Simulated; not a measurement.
# WSe2 (P6_3/mmc): G0W0 on DFT+U starts

Wanted: the sensitivity of G0W0 for WSe2 (P6_3/mmc) to the U on W d.

Method: G0W0 on a series of starts, plane waves, PAW.

The database entry behind the starting cell differs from later determinations by our own check (a about 0.2 % long), so it need not match the best structure at ambient conditions.

### 1. The structure

Symmetry: P6_3/mmc, No. 194, hexagonal system. The conventional cell has a = 3.290 Å, b = 3.290 Å, c = 12.970 Å, α = 90.00°, β = 90.00°, γ = 120.00°. Nearest to W lie 6 Se at 2.53 Å. Se has 3 W at 2.53 Å nearest. Farther neighbours and most contacts between anions are not listed.

The cell and positions come from the Crystallography Open Database and are kept as given unless a step says otherwise. Spin-orbit coupling is left out unless a step names it.

### 2. Start PBE

Now the one-shot GW correction: screening in the RPA, then the self-energy of the levels asked for. This step takes PAW set soft_1 files.

This step: G0W0 on PBE, plane waves, PAW; PAW set soft_1.

input.yaml reads:

```yaml
crystal:
  lattice:
    - [3.29, 0.0, 0.0]
    - [-1.645, 2.8492235785, 0.0]
    - [0.0, 0.0, 12.97]
  atoms:
    - { symbol: W, position: [0.3333333333, 0.6666666667, 0.25] }
    - { symbol: W, position: [0.6666666667, 0.3333333333, 0.75] }
    - { symbol: Se, position: [0.3333333333, 0.6666666667, 0.621] }
    - { symbol: Se, position: [0.6666666667, 0.3333333333, 0.121] }
    - { symbol: Se, position: [0.3333333333, 0.6666666667, 0.879] }
    - { symbol: Se, position: [0.6666666667, 0.3333333333, 0.379] }
kpoints:
  mp_grid: { grid: [6, 6, 2] }
hamiltonian:
  xc: pbe
  pseudopotentials: { kind: paw, paw: { folder: soft_1 } }
scf:
  occupations: { method: fixed }
gw:
  n_empty_bands: 507
  ecut_chi: 150.0
  qp_bands: [v2, c2]
  qp_kpoints: band_edges
  screening: { model: contour_deformation }
```

Run with:

```bash
dft run input.yaml --threads 3 --pin off --max-ram 92160MiB --backend cuda --events-out ev --progress --plain --runs-dir out --devices 1 --max-vram 13GiB
```

Numbers of over 12 decimals in the logs are rounded to 6 here.

Output:

```text
GPUs: using 1 of 1 available (devices: 1).
Engine: dft, x86_64-unknown-linux-gnu
Pseudopotentials: kind: paw
Pseudopotential: W, paw, valence charge 14, recommended cutoff 420 eV (normal), soft_1/W.paw
Pseudopotential: Se, paw, valence charge 16, recommended cutoff 420 eV (normal), soft_1/Se.paw
Functional definition: PBE
  parameter kappa = 0.804
  parameter beta = 0.066725
  exchange = pbe_x(kappa = kappa, mu = beta*pi^2/3)
  correlation = pbe_c(beta = beta)
device memory: the entry about to start is reckoned to put 2.5 GiB on a device that reports 53.7 GiB free (of which the cap on the GPU budget leaves the run 13.0 GiB)
GPU FFT provider: cuFFT
GPU libraries: cuBLAS 13.8.2, cuFFT 12.4.0, cuSOLVER 12.3.4
Crystal: 6 atoms, lattice volume = 121.580 Å³
Basis set: ecut = 420 eV, 2419 PW (Γ)
Bands: 56, of which v1, the nominal top of the filled ones, is band 46 counted from 1 (45 counted from 0)
Symmetry: 24 space group operations
Space group: P63/mmc (ITA 194), of the structure as read, at distance tolerance 5.0e-5 Å
k-points: 14 of 72
Non-local potential: W, projectors of the file, l = 0: 3, l = 1: 2, l = 2: 2, l = 3: 1
Non-local potential: Se, projectors of the file, l = 0: 2, l = 1: 2, l = 2: 3, l = 3: 1
PAW form: soft (Blöchl's): semilocal exchange-correlation on the pseudo side does not see the compensation charge
PAW one-centre angular grid: W, 590 points (default); XC on 64 Gauss nodes
PAW one-centre angular grid: Se, 590 points (default); XC on 64 Gauss nodes
Initial density: superposition of atomic densities (chi_scale 0.1, normalization cell, long waves kept (reshape's long-wave potential 0.04 eV rms))
Initial wavefunctions: pseudopotential atomic-orbital guess
GPU buffer pool allocated for 51840 grid points (all kernels)
GPU transforms: local potential and band sums: pruned to the plane-wave sphere, on 24×24×90
Functional: x = pbe(κ = 0.804, μ = 0.219515), c = pbe(β = 0.066725)
SCF iter   1: F=—  HF=-42652.436899 eV  |F-HF|=—  |Δ(HF+E_count)|=         —  Δρ=3.59e-2  dr2=5.38e0  ethr=3.10e-3  ⟨swp⟩=4.9  Hψ=2428  notcnv=0  defer=76
preconditioner: auto → Resta (q_TF=auto, 2.604 Å⁻¹)  ε∞=6.1  [insulator: Δε(μ)=0.871 eV  Ē_g=8.975 eV  n_scr=40 (ndim 8)  ℏωp=20.2 eV  f_vac=0.022  ε∞_Penn≈6.1]
SCF iter   2: F=—  HF=-42651.661559 eV  |F-HF|=—  |Δ(HF+E_count)|=   7.75e-1  Δρ=2.24e-2  dr2=8.18e-1  ethr=3.10e-3  ⟨swp⟩=2.0  Hψ=1057  notcnv=0  defer=55
SCF iter   3: F=—  HF=-42651.480586 eV  |F-HF|=—  |Δ(HF+E_count)|=   1.81e-1  Δρ=8.63e-3  dr2=2.56e-1  ethr=8.89e-4  ⟨swp⟩=2.1  Hψ=995  notcnv=0  defer=93
SCF iter   4: F=—  HF=-42651.437594 eV  |F-HF|=—  |Δ(HF+E_count)|=   4.30e-2  Δρ=2.38e-3  dr2=9.22e-3  ethr=2.78e-4  ⟨swp⟩=2.0  Hψ=977  notcnv=0  defer=104
SCF iter   5: F=—  HF=-42651.438794 eV  |F-HF|=—  |Δ(HF+E_count)|=   1.20e-3  Δρ=1.03e-3  dr2=2.09e-3  ethr=1.00e-5  ⟨swp⟩=2.0  Hψ=1470  notcnv=0  defer=110
SCF iter   6: F=—  HF=-42651.439694 eV  |F-HF|=—  |Δ(HF+E_count)|=   9.00e-4  Δρ=4.11e-4  dr2=2.19e-4  ethr=2.27e-6  ⟨swp⟩=2.0  Hψ=1385  notcnv=0  defer=110
SCF iter   7: F=—  HF=-42651.440002 eV  |F-HF|=—  |Δ(HF+E_count)|=   3.08e-4  Δρ=9.44e-5  dr2=1.01e-5  ethr=2.38e-7  ⟨swp⟩=2.0  Hψ=1013  notcnv=0  defer=91
SCF iter   8: F=—  HF=-42651.440013 eV  |F-HF|=—  |Δ(HF+E_count)|=   1.16e-5  Δρ=3.20e-5  dr2=1.18e-6  ethr=1.10e-8  ⟨swp⟩=2.0  Hψ=1376  notcnv=0  defer=36
SCF iter   9: F=-42651.440017 eV  HF=-42651.440017 eV  |F-HF|=3.36e-8  |Δ(HF+E_count)|=   3.28e-6  Δρ=9.12e-6  dr2=6.79e-8  ethr=1.09e-10  ⟨swp⟩=9.3  Hψ=2922  notcnv=0
SCF 1 converged in 9 iterations: F = -42651.440017 eV  dr2 = 6.79e-8
[...]
device memory: the entry about to start is reckoned to put 3.2 GiB (of the 3.2 GiB reckoned in all, the device holds 0.1 GiB already) on a device that reports 53.6 GiB free (of which the cap on the GPU budget leaves the run 13.0 GiB)
NSCF: frozen V_eff on 14 k-points
[...]
device memory: the entry about to start is reckoned to put 5.2 GiB on a device that reports 53.0 GiB free (of which the cap on the GPU budget leaves the run 13.0 GiB)
NSCF: frozen V_eff on 14 k-points
G₀W₀ screening: q 1/14
[... further progress lines ...]
SCF converged after 9 iterations
Free energy (F): -42651.440017 eV
Harris-Foulkes:  -42651.440017 eV  (|F-HF|=3.36e-8)
Internal energy: -42651.440017 eV  (E = F + TS)
E sigma→0 (E₀):  -42651.440017 eV
Fermi energy:    12.576123 eV
--- Per-component energies (eV) ---
  E_band       = -1718.696041
  E_kinetic    = 1290.200577
  E_local      = -12213.743652  (includes V_loc(G=0)·N_el)
  E_nonlocal   = -1467.617860
  E_hartree    = 6287.609021
  E_xc         = -878.015504
  E_vxc        = -827.406295  (∫ρ·V_xc dr)
  E_paw        = -25675.025940  (= ΣΔE_a)
  E_vpaw       = -1075.345113  (= ΣTr[D̂ρ^β])
  E_aug_tail   = -0.001203  (compensation charges beyond the density's cutoff)
  E_ewald      = -9994.845457
  E_smearing   = -0.000000  (= −TS)
  E_closure    = 0.000000  (closes the sum)
  Σ components = -42651.440017   (vs F -42651.440017, Δ=0.00e0)
--- Band table (eV; the first three rows and the last of 14) ---
  k-point 0: bands = [... 42 lower, 11.0759, 11.4717, 11.5078, 12.5761, 15.2155, 15.2155, 15.2660, 15.2660, ... 6 higher]
  k-point 1: bands = [... 42 lower, 11.0483, 11.0483, 12.3595, 12.3595, 15.2210, 15.2210, 15.2210, 15.2210, ... 6 higher]
  k-point 2: bands = [... 42 lower, 10.7299, 11.4907, 11.5224, 11.9074, 14.2299, 14.7628, 14.8354, 14.9062, ... 6 higher]
  k-point 13: bands = [... 42 lower, 9.8412, 9.8412, 12.2385, 12.2385, 13.9043, 13.9043, 15.0087, 15.0087, ... 6 higher]
--- G₀W₀: contour deformation, 7 samples at zero and on the imaginary axis and 1 off it, 72 q-points, 507 empty bands' worth ---
  eigenvalues of the whole cell's RPA ε∞ on this k-mesh (on a slab, of 1 + 4πα/V) = 7.1213, 15.2997, 15.2997; static W/v taken at q = 0 is 0.068809
  bands read: the sum over 553 bands ends inside a degenerate multiplet in 7 slots, whose members it reads at an even weight; the widest, k=1: bands 553 to 554 (counted from 1) at 1/2 each
  gw.qp_kpoints: band_edges: 10 of 14 stored k-points solved, in 1 pass; an edge of the gap read off the rows below is read off those points alone
    valence top: of the k-points left out ik 7 came nearest to being solved in a further pass, in band 45 (counted from 1, as in the quasiparticle table): it holds the edge there only if its correction is more favourable than any solved in that band by at least 1.265 eV; those differ by 0.307 eV
    conduction bottom: of the k-points left out ik 4 came nearest to being solved in a further pass, in band 47 (counted from 1, as in the quasiparticle table): it holds the edge there only if its correction is more favourable than any solved in that band by at least 0.577 eV; those differ by 0.105 eV
    ik  band        ε_KS         Σx   Σc(E_QP)       V_xc       Z   E_QP_lin       E_QP  E_QP is
     0    45     11.5078   -18.1619     1.6235   -15.9522  0.7682    10.9156    10.9216  root
     0    46     12.5761   -19.3869     0.3720   -18.7638  0.7523    12.3243    12.3250  root
     0    47     15.2155   -13.8816    -4.1904   -18.2172  0.7556    15.3610    15.3606  root
     0    48     15.2155   -13.8816    -4.1904   -18.2172  0.7556    15.3610    15.3606  root
     1    45     12.3595   -19.0873     0.6123   -18.1698  0.7543    12.0531    12.0542  root
     1    46     12.3595   -19.0873     0.6123   -18.1698  0.7543    12.0531    12.0542  root
     1    47     15.2210   -13.8407    -4.1769   -18.1528  0.7546    15.3565    15.3562  root
     1    48     15.2210   -13.8407    -4.1769   -18.1528  0.7546    15.3565    15.3562  root
     2    45     11.5224   -18.2364     1.6066   -16.0617  0.7678    10.9489    10.9544  root
     2    46     11.9074   -19.0892     0.7493   -18.0617  0.7491    11.6282    11.6293  root
     2    47     14.2299   -13.3633    -3.9499   -17.3838  0.7589    14.3006    14.3005  root
     2    48     14.7628   -14.0308    -4.2863   -18.5026  0.7624    14.9490    14.9484  root
     3    45     11.8616   -19.0439     0.8587   -17.8789  0.7504    11.5538    11.5552  root
     3    46     11.8616   -19.0439     0.8587   -17.8789  0.7504    11.5538    11.5552  root
[...]
12    48     13.9042   -15.5658    -3.9633   -19.6828  0.7450    14.0583    14.0579  root
    13    45     12.2385   -18.3710     0.3720   -17.7201  0.7521    11.9587    11.9596  root
    13    46     12.2385   -18.3710     0.3720   -17.7201  0.7521    11.9587    11.9596  root
    13    47     13.9043   -15.5629    -3.9632   -19.6798  0.7450    14.0583    14.0579  root
    13    48     13.9043   -15.5629    -3.9632   -19.6798  0.7450    14.0583    14.0579  root
```

It took 49 s on 1 × NVIDIA H100 80GB HBM3 (shared by 6 runs) with 3 threads of AMD EPYC 7R13 (Zen 3), shared host; peak memory 2.1 GiB.

Numbers from this step:

- bands summed: 553
- RPA ε∞ on this mesh (eigenvalues): 7.121, 15.30, 15.30
- plane waves in the screening matrix: 523
- q-points in the mesh: 72
- G0W0 gap on the mesh: 1.276 eV
- k of the valence top: 0, 0, 0
- k of the conduction bottom: 0.1667, 0.1667, 0
- starting gap on the mesh: 0.9759 eV
- Z at the valence top: 0.7523
- Z at the conduction bottom: 0.7640
- least direct G0W0 gap on the computed points: 1.944 eV

The gap on the mesh goes from 0.98 eV to 1.28 eV, a correction of +0.30 eV. Between the two edge states, bare exchange in place of the xc potential would open the gap by 4.34 eV, and correlation takes back 4.04 eV.

### 3. Start PBE+U(W-d,2)

A Hubbard term shifts the chosen shell in the start, and with it the screening and the orbitals.

This step: G0W0 on PBE+U, plane waves, PAW; PAW set soft_1.

input.yaml: that of step 2 with these lines changed.

```diff
@@ -16,2 +16,5 @@
   xc: pbe
+  hubbard:
+    projectors: ortho-atomic
+    sites: [{ species: W, l: d, u_eff: 2.0 }]
   pseudopotentials: { kind: paw, paw: { folder: soft_1 } }
```

Output:

```text
GPUs: using 1 of 1 available (devices: 1).
[...]
GPU FFT provider: cuFFT
GPU libraries: cuBLAS 13.8.2, cuFFT 12.4.0, cuSOLVER 12.3.4
Crystal: 6 atoms, lattice volume = 121.580 Å³
Basis set: ecut = 420 eV, 2419 PW (Γ)
Bands: 56, of which v1, the nominal top of the filled ones, is band 46 counted from 1 (45 counted from 0)
Symmetry: 24 space group operations
[...]
k-points: 14 of 72
[...]
GPU buffer pool allocated for 51840 grid points (all kernels)
[...]
SCF iter   1: F=—  HF=-42647.037591 eV  |F-HF|=—  |Δ(HF+E_count)|=         —  Δρ=3.43e-2  dr2=4.03e0  ethr=3.10e-3  ⟨swp⟩=4.9  Hψ=2422  notcnv=0  defer=80
[...]
SCF iter   9: F=-42646.464799 eV  HF=-42646.464799 eV  |F-HF|=1.25e-7  |Δ(HF+E_count)|=   3.29e-6  Δρ=8.79e-6  dr2=7.52e-8  ethr=1.09e-10  ⟨swp⟩=9.4  Hψ=2981  notcnv=0
SCF 1 converged in 9 iterations: F = -42646.464799 eV  dr2 = 7.52e-8
[...]
Occupation matrices written to <dir>
[...]
0    45     11.5101   -18.1677     1.6303   -15.9519  0.7676    10.9183    10.9246  root
     0    46     12.4965   -19.4639     0.4220   -18.8506  0.7519    12.3049    12.3053  root
     0    47     15.2451   -13.8763    -4.2101   -18.2096  0.7548    15.3686    15.3683  root
     0    48     15.2451   -13.8763    -4.2101   -18.2096  0.7548    15.3686    15.3683  root
     1    45     12.2901   -19.1562     0.6613   -18.2396  0.7540    12.0340    12.0349  root
     1    46     12.2901   -19.1562     0.6613   -18.2396  0.7540    12.0340    12.0349  root
     1    47     15.2458   -13.8433    -4.1908   -18.1487  0.7532    15.3607    15.3604  root
     1    48     15.2458   -13.8433    -4.1908   -18.1487  0.7532    15.3607    15.3604  root
[...]
13    45     12.2083   -18.3594     0.3484   -17.7540  0.7517    11.9504    11.9512  root
    13    46     12.2083   -18.3594     0.3484   -17.7540  0.7517    11.9504    11.9512  root
    13    47     13.8020   -15.6538    -3.9145   -19.7969  0.7452    14.0314    14.0306  root
    13    48     13.8020   -15.6538    -3.9145   -19.7969  0.7452    14.0314    14.0306  root
[key lines of the parts left out:]
SCF converged after 9 iterations
Free energy (F): -42646.464799 eV
Fermi energy:    12.496540 eV
```

It took 50 s on 1 × NVIDIA H100 80GB HBM3 (shared by 6 runs) with 3 threads; peak memory 2.1 GiB; 77 s of CPU time.

Numbers from this step:

```
bands summed                                 : 553
RPA ε∞ on this mesh (eigenvalues)            : 7.149, 15.51, 15.51
plane waves in the screening matrix          : 523
q-points in the mesh                         : 72
G0W0 gap on the mesh                         : 1.286 eV
k of the valence top                         : 0, 0, 0
k of the conduction bottom                   : 0.1667, 0.1667, 0
starting gap on the mesh                     : 1.025 eV
Z at the valence top                         : 0.7519
Z at the conduction bottom                   : 0.7637
least direct G0W0 gap on the computed points : 1.926 eV
```

Against the run with 6×6×2 mesh, 507 empty bands, screening to 150 eV, PAW set soft_1 files on PBE, the gap moves by +0.010 eV, while the start moved by +0.05 eV.

### 4. Start PBE+U(W-d,4)

input.yaml: that of step 3 with these lines changed.

```diff
@@ -18,3 +18,3 @@
     projectors: ortho-atomic
-    sites: [{ species: W, l: d, u_eff: 2.0 }]
+    sites: [{ species: W, l: d, u_eff: 4.0 }]
   pseudopotentials: { kind: paw, paw: { folder: soft_1 } }
```

Output:

```text
GPUs: using 1 of 1 available (devices: 1).
[...]
GPU FFT provider: cuFFT
GPU libraries: cuBLAS 13.8.2, cuFFT 12.4.0, cuSOLVER 12.3.4
Crystal: 6 atoms, lattice volume = 121.580 Å³
Basis set: ecut = 420 eV, 2419 PW (Γ)
Bands: 56, of which v1, the nominal top of the filled ones, is band 46 counted from 1 (45 counted from 0)
Symmetry: 24 space group operations
[...]
k-points: 14 of 72
[...]
1    48     15.2775   -13.8518    -4.2078   -18.1469  0.7498    15.3650    15.3647  root
[...]
13    45     12.1783   -18.3248     0.3062   -17.7815  0.7506    11.9404    11.9412  root
    13    46     12.1783   -18.3248     0.3062   -17.7815  0.7506    11.9404    11.9412  root
    13    47     13.6509   -15.7939    -3.8336   -19.9637  0.7450    13.9891    13.9871  root
    13    48     13.6509   -15.7939    -3.8336   -19.9637  0.7450    13.9891    13.9871  root
[key lines of the parts left out:]
SCF converged after 10 iterations
Free energy (F): -42641.498558 eV
Fermi energy:    12.382469 eV
```

It took 58 s on 1 × NVIDIA H100 80GB HBM3 (shared by 6 runs) with 3 threads; peak memory 2.1 GiB; 89 s of CPU time.

This step gave:

```
bands summed                                 : 553
RPA ε∞ on this mesh (eigenvalues)            : 7.194, 16.05, 16.05
plane waves in the screening matrix          : 523
G0W0 gap on the mesh                         : 1.299 eV
k of the valence top                         : 0, 0, 0
k of the conduction bottom                   : 0.1667, 0.1667, 0
starting gap on the mesh                     : 1.104 eV
least direct G0W0 gap on the computed points : 1.893 eV
```

Against the run with 6×6×2 mesh, 507 empty bands, screening to 150 eV, PAW set soft_1 files on PBE+U(W-d,2), the gap moves by +0.013 eV, while the start moved by +0.08 eV.

### 5. The series

All with 6×6×2 mesh, 507 empty bands, screening to 150 eV, PAW set soft_1 files. Times are wall times on 1 × NVIDIA H100 80GB HBM3 (shared by 6 runs) with 3 threads of AMD EPYC 7R13 (Zen 3), shared host, good to a factor of about two.

```csv
U on W d (eV),starting gap (eV),G0W0 gap (eV),shift (eV),mean RPA ε∞,time
0,0.98,1.28,+0.30,12.57,49 s
2,1.03,1.29,+0.26,12.72,50 s
4,1.10,1.30,+0.19,13.10,58 s
```

### 6. What came out

| Quantity | Value |
| --- | --- |
| PBE | start 0.98 eV, G0W0 1.28 eV |
| PBE+U(W-d,2) | start 1.03 eV, G0W0 1.29 eV |
| PBE+U(W-d,4) | start 1.10 eV, G0W0 1.30 eV |
| known limits | not at the basis limit; no spin-orbit coupling; coarse k mesh |

**Reading.** From 0 to 4 eV the starting gap changes by +0.13 eV and the G0W0 gap by +0.02 eV, while the mean ε∞ goes from 12.57 to 13.10. The correction stays positive over the whole series, so no start here reproduces itself. Bands and cutoff are finite, so the gap is not at the basis limit. The miss can reach some tenths of an eV and take either sign; the mesh is an error of its own. The 6×6×2 mesh is coarse for this cell (its supercell is 20 Å along the shortest edge). The RPA ε∞ on it, from the PBE start, is 7.12 and 15.30; such meshes misread the long-range screening, most where the gap is narrow. The many-body steps are scalar-relativistic: spin-orbit coupling is not in them.

[Paths, hosts, dates, memory and timing lines, banners, echoed tables and standing remarks are left out of the program output.]

[Logs are printed without paths, hosts, clocks, repeated set-up lines and the standing remarks that a program may print on its own settings, such as how far it seeks lower states.]

[Runs of the session that timed out or met a known fault of the program may be left out.]

[Cells called generated may have been cut or substituted from an entry of the Crystallography Open Database or the Materials Project.]

[Hosts, paths, dates, database ids (printed as entryN), source tags and the programs' standing remarks are cut or masked in the printed files.]
